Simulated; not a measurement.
**Screening in BaCu2SnS4 (P3_121)**

Wanted: ε∞ of BaCu2SnS4 (P3_121) from perturbation theory, a sum over states and the RPA step of G0W0, with cost.

Method: linear response on r2SCAN, plane waves, PAW.

Report form: the programs' logs are mostly left out.

In doubt: the program warns that the response may not be converged on this k-mesh (step 2), which bears on dielectric and field responses; one-shot GW on d or f shells is unsure (step 4), so the values of those runs are not to be relied on.

## (1) Set-up

The structure is trigonal, space group P3_121 (No. 152). Conventional cell: a = 6.437 Å, b = 6.437 Å, c = 15.831 Å, α = 90.00°, β = 90.00°, γ = 120.00°. Nearest to Ba lie 8 S at 3.23 to 3.34 Å. Cu has 4 S at 2.33 to 2.39 Å nearest. Nearest to Sn lie 4 S at 2.45 to 2.46 Å. Nearest to S lie 2 Cu at 2.33 to 2.37 Å and 1 Sn at 2.46 Å and 2 Ba at 3.23 to 3.24 Å. Nearest to S lie 2 Cu at 2.33 to 2.39 Å and 1 Sn at 2.45 Å and 2 Ba at 3.26 to 3.34 Å. Farther neighbours and most contacts between anions are not listed.

The cell and positions are those that the Materials Project relaxed with its own functionals (PBE, PBE+U or r2SCAN), kept fixed. Spin-orbit coupling is left out unless a step names it. The default PAW set here is soft_2. Its files were made with PBE.

## (2) Response to a homogeneous field

ε∞ sets how strongly the crystal screens. Perturbation theory gives it with local fields and without a sum over empty bands.

This step: dielectric response by perturbation theory, r2SCAN, plane waves, PAW.

Contents of input.yaml:

```yaml
crystal:
  lattice:
    - [6.4365004231, 0.0, 0.0]
    - [-3.2182502115, 5.5741728779, 0.0]
    - [0.0, 0.0, 15.830995]
  atoms:
    - { symbol: Ba, position: [0.426402, 0.426402, 0.5] }
    - { symbol: Ba, position: [0.0, 0.573598, 0.16666667] }
    - { symbol: Ba, position: [0.573598, 0.0, 0.83333333] }
    - { symbol: Cu, position: [0.369782, 0.43384, 0.745199] }
    - { symbol: Cu, position: [0.935942, 0.56616, 0.92146767] }
    - { symbol: Cu, position: [0.43384, 0.369782, 0.254801] }
    - { symbol: Cu, position: [0.064058, 0.630218, 0.41186567] }
    - { symbol: Cu, position: [0.56616, 0.935942, 0.07853233] }
    - { symbol: Cu, position: [0.630218, 0.064058, 0.58813433] }
    - { symbol: Sn, position: [0.704992, 0.0, 0.33333333] }
    - { symbol: Sn, position: [0.0, 0.704992, 0.66666667] }
    - { symbol: Sn, position: [0.295008, 0.295008, 0.0] }
    - { symbol: S, position: [0.765195, 0.65191, 0.335819] }
    - { symbol: S, position: [0.886715, 0.234805, 0.00248567] }
    - { symbol: S, position: [0.34809, 0.113285, 0.66915233] }
    - { symbol: S, position: [0.113285, 0.34809, 0.33084767] }
    - { symbol: S, position: [0.234805, 0.886715, 0.99751433] }
    - { symbol: S, position: [0.65191, 0.765195, 0.664181] }
    - { symbol: S, position: [0.939587, 0.440447, 0.54641] }
    - { symbol: S, position: [0.50086, 0.060413, 0.21307667] }
    - { symbol: S, position: [0.060413, 0.50086, 0.78692333] }
    - { symbol: S, position: [0.440447, 0.939587, 0.45359] }
    - { symbol: S, position: [0.49914, 0.559553, 0.12025667] }
    - { symbol: S, position: [0.559553, 0.49914, 0.87974333] }
kpoints:
  mp_grid: { grid: [6, 6, 2] }
hamiltonian:
  xc: r2scan
scf:
  occupations: { method: fixed }
dielectric: {}
```

Started as:

```console
dft run input.yaml --threads 32 --pin off --max-ram 129024MiB --backend cuda --events-out ev --progress --plain --runs-dir out --devices 1 --max-vram 157GiB  # rebuilt from the run's record
```

The job ended after 77 s (1 × NVIDIA GB200 with 32 threads of Arm Neoverse V2, shared host; peak memory 23 GiB).

Numbers from this step:

* stated error of ε∞: 0.43

One over ε∞ averages 0.12, well under the quarter of exact exchange in PBE0, which by this rule of thumb may open the gap too far.

High-frequency dielectric tensor:

```
8.34 0.00 0.00
0.00 8.34 0.00
0.00 0.00 7.89
```

Born effective charge (e), principal values of the symmetric part by kind of site:

| atom | atoms with these values | low | middle | high | mean |
| --- | --- | --- | --- | --- | --- |
| Ba1 | 3 | 2.23 | 2.69 | 3.46 | 2.79 |
| Cu4 | 6 | 0.69 | 0.76 | 0.87 | 0.77 |
| Sn10 | 3 | 2.58 | 2.69 | 3.81 | 3.02 |
| S13 | 6 | -2.29 | -1.71 | -1.37 | -1.79 |
| S19 | 6 | -2.47 | -1.80 | -1.41 | -1.89 |

In full for S13:

```
-1.56  0.11  0.16
 0.40 -2.18  0.02
 0.21 -0.12 -1.63
```

## (3) Independent-particle spectrum

The independent-particle spectrum shows where the oscillator strength lies, before excitons and local fields.

This step: independent-particle optics on r2SCAN, plane waves, PAW.

input.yaml: that of step 2 with these lines changed.

```diff
@@ -36,2 +36,4 @@
   occupations: { method: fixed }
-dielectric: {}
+  n_extra_bands: 389
+output:
+  optics: { e_range: [0, 25], de: 0.1, sigma: 0.2 }
```

Wall time 59 s (1 × NVIDIA GB200 with 32 threads); peak memory 17 GiB; 9.1 min of CPU time.

This step gave:

```yaml
eps_infinity_without_local_fields_xx_yy_zz: 8.894, 8.894, 8.278
electrons_in_the_f_sum_xx_yy_zz: 163.9, 163.9, 163.8
bands_in_the_explicit_sum_the_static_value_is_completed_to_all_bands: 518
```

The sum gives ε∞ = 8.89 and 8.28 without local fields.

Independent particles, no local fields, Gaussian width 0.2 eV. The ε₂ by photon energy; read off at these points:

| photon energy (eV) | xx=yy | zz |
| --- | --- | --- |
| 0.00 | 0 | 0 |
| 0.50 | 0.168 | 0.00795 |
| 1.00 | 1.84 | 1.05 |
| 1.50 | 3.60 | 2.75 |
| 1.80 | 5.67 | 5.34 |
| 2.00 | 5.55 | 6.05 |
| 2.50 | 4.09 | 3.39 |
| 3.00 | 4.51 | 3.54 |
| 3.10 | 4.84 | 4.17 |
| 3.50 | 4.03 | 3.85 |
| 4.00 | 5.37 | 5.50 |
| 4.20 | 5.83 | 6.05 |
| 4.50 | 5.28 | 5.50 |
| 5.00 | 5.90 | 6.22 |
| 5.50 | 5.96 | 6.05 |
| 6.00 | 6.21 | 5.97 |
| 6.50 | 6.95 | 6.52 |
| 6.60 | 6.97 | 6.45 |
| 7.00 | 6.78 | 6.37 |
| 7.20 | 6.42 | 6.52 |
| 7.50 | 6.06 | 6.43 |
| 8.00 | 5.76 | 6.39 |
| 8.50 | 5.00 | 4.78 |
| 9.00 | 3.74 | 4.10 |
| 9.50 | 3.03 | 3.32 |
| 10.00 | 2.66 | 2.94 |
| 10.50 | 2.49 | 2.74 |
| 11.00 | 2.18 | 2.23 |
| 11.50 | 1.84 | 1.93 |
| 12.00 | 1.48 | 1.47 |
| 12.50 | 1.30 | 1.23 |
| 13.00 | 1.26 | 1.20 |
| 13.50 | 1.11 | 1.10 |
| 14.00 | 1.01 | 0.962 |
| 14.50 | 0.873 | 0.759 |
| 15.00 | 0.827 | 0.788 |
| 15.50 | 0.863 | 0.738 |
| 16.00 | 0.927 | 0.825 |
| 16.50 | 1.14 | 0.934 |
| 17.00 | 1.33 | 1.27 |
| 17.30 | 1.39 | 1.35 |
| 17.50 | 1.38 | 1.38 |
| 18.00 | 1.32 | 1.28 |
| 18.50 | 1.19 | 1.08 |
| 19.00 | 0.879 | 0.864 |
| 19.50 | 0.685 | 0.749 |
| 20.00 | 0.558 | 0.600 |
| 20.50 | 0.458 | 0.516 |
| 21.00 | 0.399 | 0.432 |
| 21.50 | 0.343 | 0.379 |
| 22.00 | 0.302 | 0.314 |
| 22.50 | 0.298 | 0.270 |
| 23.00 | 0.267 | 0.255 |
| 23.50 | 0.234 | 0.223 |
| 24.00 | 0.200 | 0.189 |
| 24.50 | 0.193 | 0.190 |
| 25.00 | 0.168 | 0.157 |

Independent particles, no local fields, Gaussian width 0.2 eV. Loss function against photon energy; read off at these points:

| photon energy (eV) | xx=yy | zz |
| --- | --- | --- |
| 0.0 | 0 | 0 |
| 1.0 | 0.0188 | 0.0112 |
| 2.0 | 0.0669 | 0.0645 |
| 3.0 | 0.0654 | 0.0514 |
| 4.0 | 0.0766 | 0.0722 |
| 5.0 | 0.0972 | 0.102 |
| 6.0 | 0.126 | 0.131 |
| 7.0 | 0.143 | 0.142 |
| 8.0 | 0.173 | 0.156 |
| 9.0 | 0.235 | 0.223 |
| 10.0 | 0.334 | 0.300 |
| 11.0 | 0.397 | 0.365 |
| 12.0 | 0.556 | 0.497 |
| 13.0 | 0.758 | 0.766 |
| 14.0 | 0.975 | 0.972 |
| 14.6 | 1.18 | 1.33 |
| 14.8 | 1.22 | 1.28 |
| 15.0 | 1.11 | 1.22 |
| 16.0 | 0.853 | 0.941 |
| 17.0 | 0.678 | 0.654 |
| 18.0 | 0.756 | 0.782 |
| 19.0 | 1.02 | 1.10 |
| 20.0 | 1.70 | 1.63 |
| 21.0 | 2.48 | 2.31 |
| 21.6 | 2.67 | 2.68 |
| 21.7 | 2.66 | 2.74 |
| 22.0 | 2.46 | 2.64 |
| 23.0 | 1.90 | 1.97 |
| 24.0 | 1.24 | 1.15 |
| 25.0 | 0.758 | 0.696 |

## (4) RPA screening from the G0W0 run

G0W0 replaces the xc potential by the self-energy, built once from these orbitals. Only a window of levels is corrected, while the sums run over the empty bands that the input names.

This step: G0W0 on r2SCAN, plane waves, PAW.

input.yaml: that of step 3 with these lines changed.

```diff
@@ -36,4 +36,7 @@
   occupations: { method: fixed }
-  n_extra_bands: 389
-output:
-  optics: { e_range: [0, 25], de: 0.1, sigma: 0.2 }
+gw:
+  n_empty_bands: 1487
+  ecut_chi: 110.0
+  qp_bands: [v2, c2]
+  qp_kpoints: band_edges
+  screening: { model: contour_deformation }
```

The job ended after 7 min (1 × NVIDIA GB200 with 32 threads; peak memory 18 GiB; 18 min of CPU time).

This step gave:

```yaml
bands_summed: 1616
rpa_eps_infinity_on_this_mesh_eigenvalues: 7.579, 8.444, 8.444
plane_waves_in_the_screening_matrix: 1515
g0w0_gap_on_the_mesh: 0.9308 eV
k_of_the_valence_top: 0, 0, 0
k_of_the_conduction_bottom: 0, 0, 0
starting_gap_on_the_mesh: 0.6419 eV
least_direct_g0w0_gap_on_the_computed_points: 0.9308 eV
```

The gap on the mesh goes from 0.64 eV to 0.93 eV, a correction of +0.29 eV. Between the two edge states, bare exchange in place of the xc potential would open the gap by 8.33 eV, and correlation takes back 8.05 eV.

Mean over the mesh in bins of 0.25 1/Å. Table of static inverse dielectric function, diagonal by length of q+G:

| length of q+G (Å⁻¹) | static inverse dielectric function, diagonal |
| --- | --- |
| 0.26 | 0.160 |
| 0.51 | 0.220 |
| 0.76 | 0.296 |
| 1.00 | 0.372 |
| 1.26 | 0.450 |
| 1.51 | 0.519 |
| 1.75 | 0.583 |
| 2.00 | 0.644 |
| 2.25 | 0.696 |
| 2.50 | 0.741 |
| 2.75 | 0.780 |
| 3.00 | 0.813 |
| 3.25 | 0.842 |
| 3.50 | 0.867 |
| 3.75 | 0.889 |
| 4.00 | 0.908 |
| 4.25 | 0.926 |
| 4.50 | 0.940 |
| 4.75 | 0.952 |
| 5.00 | 0.962 |
| 5.25 | 0.970 |

## (5) The values together

Times are wall times on 1 × NVIDIA GB200 with 32 threads of Arm Neoverse V2, shared host, good to a factor of about two.

| method | mesh | ε∞, low | middle | high | mean | time |
| --- | --- | --- | --- | --- | --- | --- |
| perturbation theory (local fields and xc kernel) | 6×6×2 (response on 256 points) | 7.89 | 8.34 | 8.34 | 8.19 | 77 s |
| sum over states (no local fields) | 6×6×2 | 8.28 | 8.89 | 8.89 | 8.69 | 59 s |
| RPA with local fields, on the GW mesh | 6×6×2 | 7.58 | 8.44 | 8.44 | 8.16 | 7 min |

## (6) Results

| Item | Value |
| --- | --- |
| perturbation theory (local fields and xc kernel) | 7.89, 8.34, 8.34 |
| sum over states (no local fields) | 8.28, 8.89, 8.89 |
| RPA with local fields, on the GW mesh | 7.58, 8.44, 8.44 |

Mean Born effective charge: Ba1 2.79, Cu4 0.77, Sn10 3.02, S13 -1.79, S19 -1.89 e. The most distinct maxima of the ε₂ (xx=yy) lie at 1.8, 4.2 and 6.6 eV, the highest at 6.6 eV. Distinct peaks of the loss function (xx=yy) stand at 14.8 and 21.6 eV; the one at 21.6 eV is strongest. The sum without local fields gives 8.69 in the mean against 8.19 by perturbation theory; local fields lower ε∞ and the xc kernel gives part of it back, though the sum also carries the error of its own mesh. The RPA values on the 6×6×2 mesh average 1.00 times those of perturbation theory (means 8.16 and 8.19). Without the xc kernel RPA should lie a little lower; here the means agree. r2SCAN usually puts the gap too low, which tends to raise ε∞. Ions are clamped, so the lattice part of the static constant is not in these numbers.

[Paths, hosts, dates, memory and timing lines, banners, echoed tables and standing remarks are left out of the program output.]

[Logs are printed without paths, hosts, clocks, repeated set-up lines and the standing remarks that a program may print on its own settings, such as how far it seeks lower states.]

[Runs of the session that timed out or met a known fault of the program may be left out.]

[Cells called generated may have been cut or substituted from an entry of the Crystallography Open Database or the Materials Project.]

[Hosts, paths, dates, database ids (printed as entryN), source tags and the programs' standing remarks are cut or masked in the printed files.]
